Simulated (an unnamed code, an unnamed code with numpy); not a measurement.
# AlGaN2: photoexcited carriers and the lattice, part 2 of 2

Aim: how do the phonons, stress and gap of AlGaN2 respond when electrons are lifted over the gap? The cell was relaxed beforehand at this level; its volume lies 2.5 % under that of the starting entry.

unnamed code; DFT LDA, scalar-relativistic, plane waves, PAW.

So far, gap on the ground-state mesh (eV): step 2 (tighter thresholds) 3.05. The relaxed cell has a = 3.115, c = 4.384 Å (conventional setting).

### 6. Phonons, excited electrons 0.08 e/cell

input.yaml

```yaml
crystal:
  lattice:
    - [3.1152864393, 0.0, 0.0]
    - [0.0, 3.1152864393, 0.0]
    - [0.0, 0.0, 4.3843304004]
  atoms:
    - { symbol: Al, position: [0.5, 0.5, 0.5] }
    - { symbol: Ga, position: [0.0, 0.0, 0.0] }
    - { symbol: "N", position: [0.5, 0.0, 0.7400513332] }
    - { symbol: "N", position: [0.0, 0.5, 0.2599486668] }
kpoints:
  mp_grid: { grid: [12, 12, 8] }
hamiltonian:
  xc: lda
scf:
  occupations: { method: fermi_dirac, width: 0.1, conduction_electrons: 0.08 }
  n_extra_bands: 10
output:
  eigenvalues: true
phonons:
  method: fd
  supercell: [1, 1, 1]
```

On the command line:

```
$ dft run input.yaml --threads 4 --pin off --max-ram 8192MiB --backend cpu --events-out ev --progress --plain --runs-dir out
```

Numbers of over 12 decimals in the logs are rounded to 6 here.

Output:

```text
[...]
Crystal: 4 atoms, lattice volume = 42.550 Å³
Basis set: ecut = 420 eV, 847 PW (Γ)
Bands: 24, of which v1, the nominal top of the filled ones, is band 13 counted from 1 (12 counted from 0)
Symmetry: 8 space group operations
k-points: 140 of 1152 (time reversal used)
[...]
k-point 2: bands = [... 9 lower, 6.2427, 7.0736, 7.9695, 7.9695, 12.3743, 12.9070, 16.3101, 18.6278, ... 7 higher]
  k-point 139: bands = [... 9 lower, 4.2653, 5.0327, 5.0441, 5.0441, 14.5638, 14.5638, 17.3985, 19.2933, ... 7 higher]
[...]
ASR residual: 6.844e-4 → 0.000e0 eV/Å²; symmetrization residual: 3.979e-4 eV/Å²
  largest component of a force at the reference: 6.3e-3 eV/Å
  ASR residual per site (eV/Å²): 3.38e-4 6.84e-4 5.05e-4 5.05e-4
[...]
[key lines of the parts left out:]
SCF converged after 12 iterations
Free energy (F): -4971.611100 eV
Fermi energy:    10.229151 (holes 8.283392, electrons 12.174909) eV
```

Wall time 36 s (4 threads of Arm Neoverse V2, shared host); peak memory 0.66 GiB.

### 7. Self-consistent run, excited carriers

input.yaml, the sections that differ from step 6:

```yaml
scf:
  occupations: { method: fermi_dirac, width: 0.1, conduction_electrons: 0.24 }
  n_extra_bands: 10
output:
  forces: true
  stress: true
  eigenvalues: true
  populations: true
# crystal, kpoints, hamiltonian: as in step 6
# phonons: removed
```

Output:

```text
[...]
Crystal: 4 atoms, lattice volume = 42.550 Å³
Basis set: ecut = 420 eV, 847 PW (Γ)
Bands: 24, of which v1, the nominal top of the filled ones, is band 13 counted from 1 (12 counted from 0)
Symmetry: 8 space group operations
[...]
k-points: 140 of 1152 (time reversal used)
[...]
k-point 2: bands = [... 9 lower, 6.1546, 6.9844, 7.8658, 7.8658, 12.3503, 12.8589, 16.2904, 18.6091, ... 7 higher]
  k-point 139: bands = [... 9 lower, 4.1939, 4.9608, 4.9813, 4.9813, 14.5255, 14.5255, 17.3238, 19.2482, ... 7 higher]
--- Löwdin populations: 4 sites ---
  site symbol       q [e]
     0     Al      1.9432
     1     Ga     12.3271
     2      N      5.8090
     3      N      5.8090
  spilling = 0.004294 (of n_electrons = 26.000000)
[key lines of the parts left out:]
SCF converged after 9 iterations
Free energy (F): -4970.923790 eV
Fermi energy:    10.318323 (holes 7.998704, electrons 12.637942) eV
P = ⅓ Tr σ = 2.7360 GPa (27.360 kbar)
```

Elapsed: 3.7 s, on 4 threads; peak memory 0.44 GiB; 14 s of CPU time.

### 8. Phonons, excited electrons 0.24 e/cell

Changes to input.yaml since step 7:

```diff
@@ -18,5 +18,5 @@
 output:
-  forces: true
-  stress: true
   eigenvalues: true
-  populations: true
+phonons:
+  method: fd
+  supercell: [1, 1, 1]
```

Output:

```text
[...]
Crystal: 4 atoms, lattice volume = 42.550 Å³
Basis set: ecut = 420 eV, 847 PW (Γ)
Bands: 24, of which v1, the nominal top of the filled ones, is band 13 counted from 1 (12 counted from 0)
Symmetry: 8 space group operations
k-points: 140 of 1152 (time reversal used)
[...]
k-point 2: bands = [... 9 lower, 6.1546, 6.9843, 7.8658, 7.8658, 12.3503, 12.8589, 16.2904, 18.6091, ... 7 higher]
  k-point 139: bands = [... 9 lower, 4.1938, 4.9608, 4.9813, 4.9813, 14.5255, 14.5255, 17.3238, 19.2482, ... 7 higher]
[...]
ASR residual: 4.471e-4 → 0.000e0 eV/Å²; symmetrization residual: 2.709e-4 eV/Å²
  largest component of a force at the reference: 4.1e-2 eV/Å
  ASR residual per site (eV/Å²): 3.15e-4 2.76e-4 4.47e-4 4.47e-4
[...]
[key lines of the parts left out:]
SCF converged after 12 iterations
Free energy (F): -4970.923790 eV
Fermi energy:    10.318309 (holes 7.998686, electrons 12.637932) eV
```

Run time: 38 s. Hardware: 4 threads; peak memory 0.66 GiB; 2.4 min of CPU time.

### 9. Self-consistent run, excited carriers

input.yaml, the sections that differ from step 8:

```yaml
scf:
  occupations: { method: fermi_dirac, width: 0.1, conduction_electrons: 0.6 }
  n_extra_bands: 10
output:
  forces: true
  stress: true
  eigenvalues: true
  populations: true
# crystal, kpoints, hamiltonian: as in step 8
# phonons: removed
```

Output:

```text
[...]
Crystal: 4 atoms, lattice volume = 42.550 Å³
Basis set: ecut = 420 eV, 847 PW (Γ)
Bands: 24, of which v1, the nominal top of the filled ones, is band 13 counted from 1 (12 counted from 0)
Symmetry: 8 space group operations
[...]
k-points: 140 of 1152 (time reversal used)
[...]
k-point 2: bands = [... 9 lower, 5.9748, 6.8013, 7.6537, 7.6537, 12.3010, 12.7759, 16.2505, 18.5708, ... 7 higher]
  k-point 139: bands = [... 9 lower, 4.0448, 4.8156, 4.8519, 4.8519, 14.4574, 14.4574, 17.1709, 19.1593, ... 7 higher]
--- Löwdin populations: 4 sites ---
  site symbol       q [e]
     0     Al      1.9858
     1     Ga     12.3612
     2      N      5.7575
     3      N      5.7575
  spilling = 0.005301 (of n_electrons = 26.000000)
[key lines of the parts left out:]
SCF converged after 9 iterations
Free energy (F): -4969.063835 eV
Fermi energy:    10.373531 (holes 7.569778, electrons 13.177283) eV
P = ⅓ Tr σ = 7.9051 GPa (79.051 kbar)
```

Elapsed: 3.8 s, on 4 threads; peak memory 0.43 GiB; 14 s of CPU time.

### 10. Phonons, excited electrons 0.6 e/cell

Changes to input.yaml since step 9:

```diff
@@ -18,5 +18,5 @@
 output:
-  forces: true
-  stress: true
   eigenvalues: true
-  populations: true
+phonons:
+  method: fd
+  supercell: [1, 1, 1]
```

Output:

```text
[...]
Crystal: 4 atoms, lattice volume = 42.550 Å³
Basis set: ecut = 420 eV, 847 PW (Γ)
Bands: 24, of which v1, the nominal top of the filled ones, is band 13 counted from 1 (12 counted from 0)
Symmetry: 8 space group operations
k-points: 140 of 1152 (time reversal used)
[...]
k-point 2: bands = [... 9 lower, 5.9748, 6.8013, 7.6536, 7.6536, 12.3010, 12.7759, 16.2506, 18.5707, ... 7 higher]
  k-point 139: bands = [... 9 lower, 4.0447, 4.8156, 4.8519, 4.8519, 14.4574, 14.4574, 17.1708, 19.1594, ... 7 higher]
[...]
ASR residual: 3.187e-4 → 0.000e0 eV/Å²; symmetrization residual: 2.490e-4 eV/Å²
  largest component of a force at the reference: 1.7e-2 eV/Å
  ASR residual per site (eV/Å²): 3.00e-4 2.57e-4 3.19e-4 3.19e-4
[...]
[key lines of the parts left out:]
SCF converged after 12 iterations
Free energy (F): -4969.063835 eV
Fermi energy:    10.373520 (holes 7.569761, electrons 13.177280) eV
```

It took 38 s on 4 threads; peak memory 0.66 GiB; 2.4 min of CPU time.

### 11. The series

This step: DFT LDA, scalar-relativistic, plane waves, PAW (unnamed code with numpy post-processing).

At the cell of the ground state; adiabatic phonons, no LO-TO term. Series, by row:

| x electrons a cell held in the conduction bands (e/cell) | carriers (cm^-3) | pressure change (GPa) | gap between the band sets (eV) | Fermi level - valence top (eV) | largest force component (eV/Å) | highest Γ mode (cm⁻¹) | lowest optical Γ mode (cm⁻¹) | lowest mode off Γ (cm⁻¹) |
| --- | --- | --- | --- | --- | --- | --- | --- | --- |
| 0 | 0 | 0.001 | 3.055 | - | 5.00e-4 | 704.2 | 258.4 | - |
| 0.08 | 1.88e21 | 0.924 | 3.086 | - | 0.0064 | 689.2 | 252.2 | - |
| 0.24 | 5.64e21 | 2.743 | 3.147 | - | 0.0412 | 672.1 | 238.5 | - |
| 0.6 | 1.41e22 | 7.912 | 3.277 | - | 0.0173 | 659.9 | 197.7 | - |

Frequency against x electrons a cell held in the conduction bands:

```
x electrons a cell held in the conduction bands (e/cell)  highest Γ mode (cm⁻¹)  lowest optical Γ mode (cm⁻¹)
                                                   0.000                    704                           258
                                                   0.080                    689                           252
                                                   0.240                    672                           238
                                                   0.600                    660                           198
```

### 12. Summary of results

```
x electrons a cell held in the conduction bands (e/cell), first and last : 0 and 0.6
carriers (cm^-3), first and last                                         : 0 and 1.41e22
pressure change (GPa), first and last                                    : 0.001 and 7.912
gap between the band sets (eV), first and last                           : 3.055 and 3.277
largest force component (eV/Å), first and last                           : 5.00e-4 and 0.0173
highest Γ mode (cm⁻¹), first and last                                    : 704.2 and 659.9
lowest optical Γ mode (cm⁻¹), first and last                             : 258.4 and 197.7
```

**Reading.** With 0.6 excited electrons a cell the highest zone-centre frequency falls by 6.3 %. The highest zone-centre frequency goes from 704 to 660 cm⁻¹ at the last point. At the last point the carriers raise the mean pressure on the clamped cell by 7.9 GPa. Frequencies are ranked by size, not followed by pattern, so where modes cross a single mode can soften far more than these figures show. In the members of the series only the zone centre was solved for the phonons. The ions stay at their ground-state places. The gap column is the Kohn–Sham value and leaves out the change in screened exchange among the carriers. Electrons and holes keep separate Fermi levels, as after a light pulse and before recombination. Spin–orbit coupling is left out, which can shift and split bands of the heavier elements.

[Launcher and loader lines and one remark on files are left out of these logs.]

[Logs are printed without paths, hosts, clocks, repeated set-up lines and the standing remarks that a program may print on its own settings, such as how far it seeks lower states.]

[Hosts, paths, dates, database ids (printed as entryN), source tags and the programs' standing remarks are cut or masked in the printed files.]
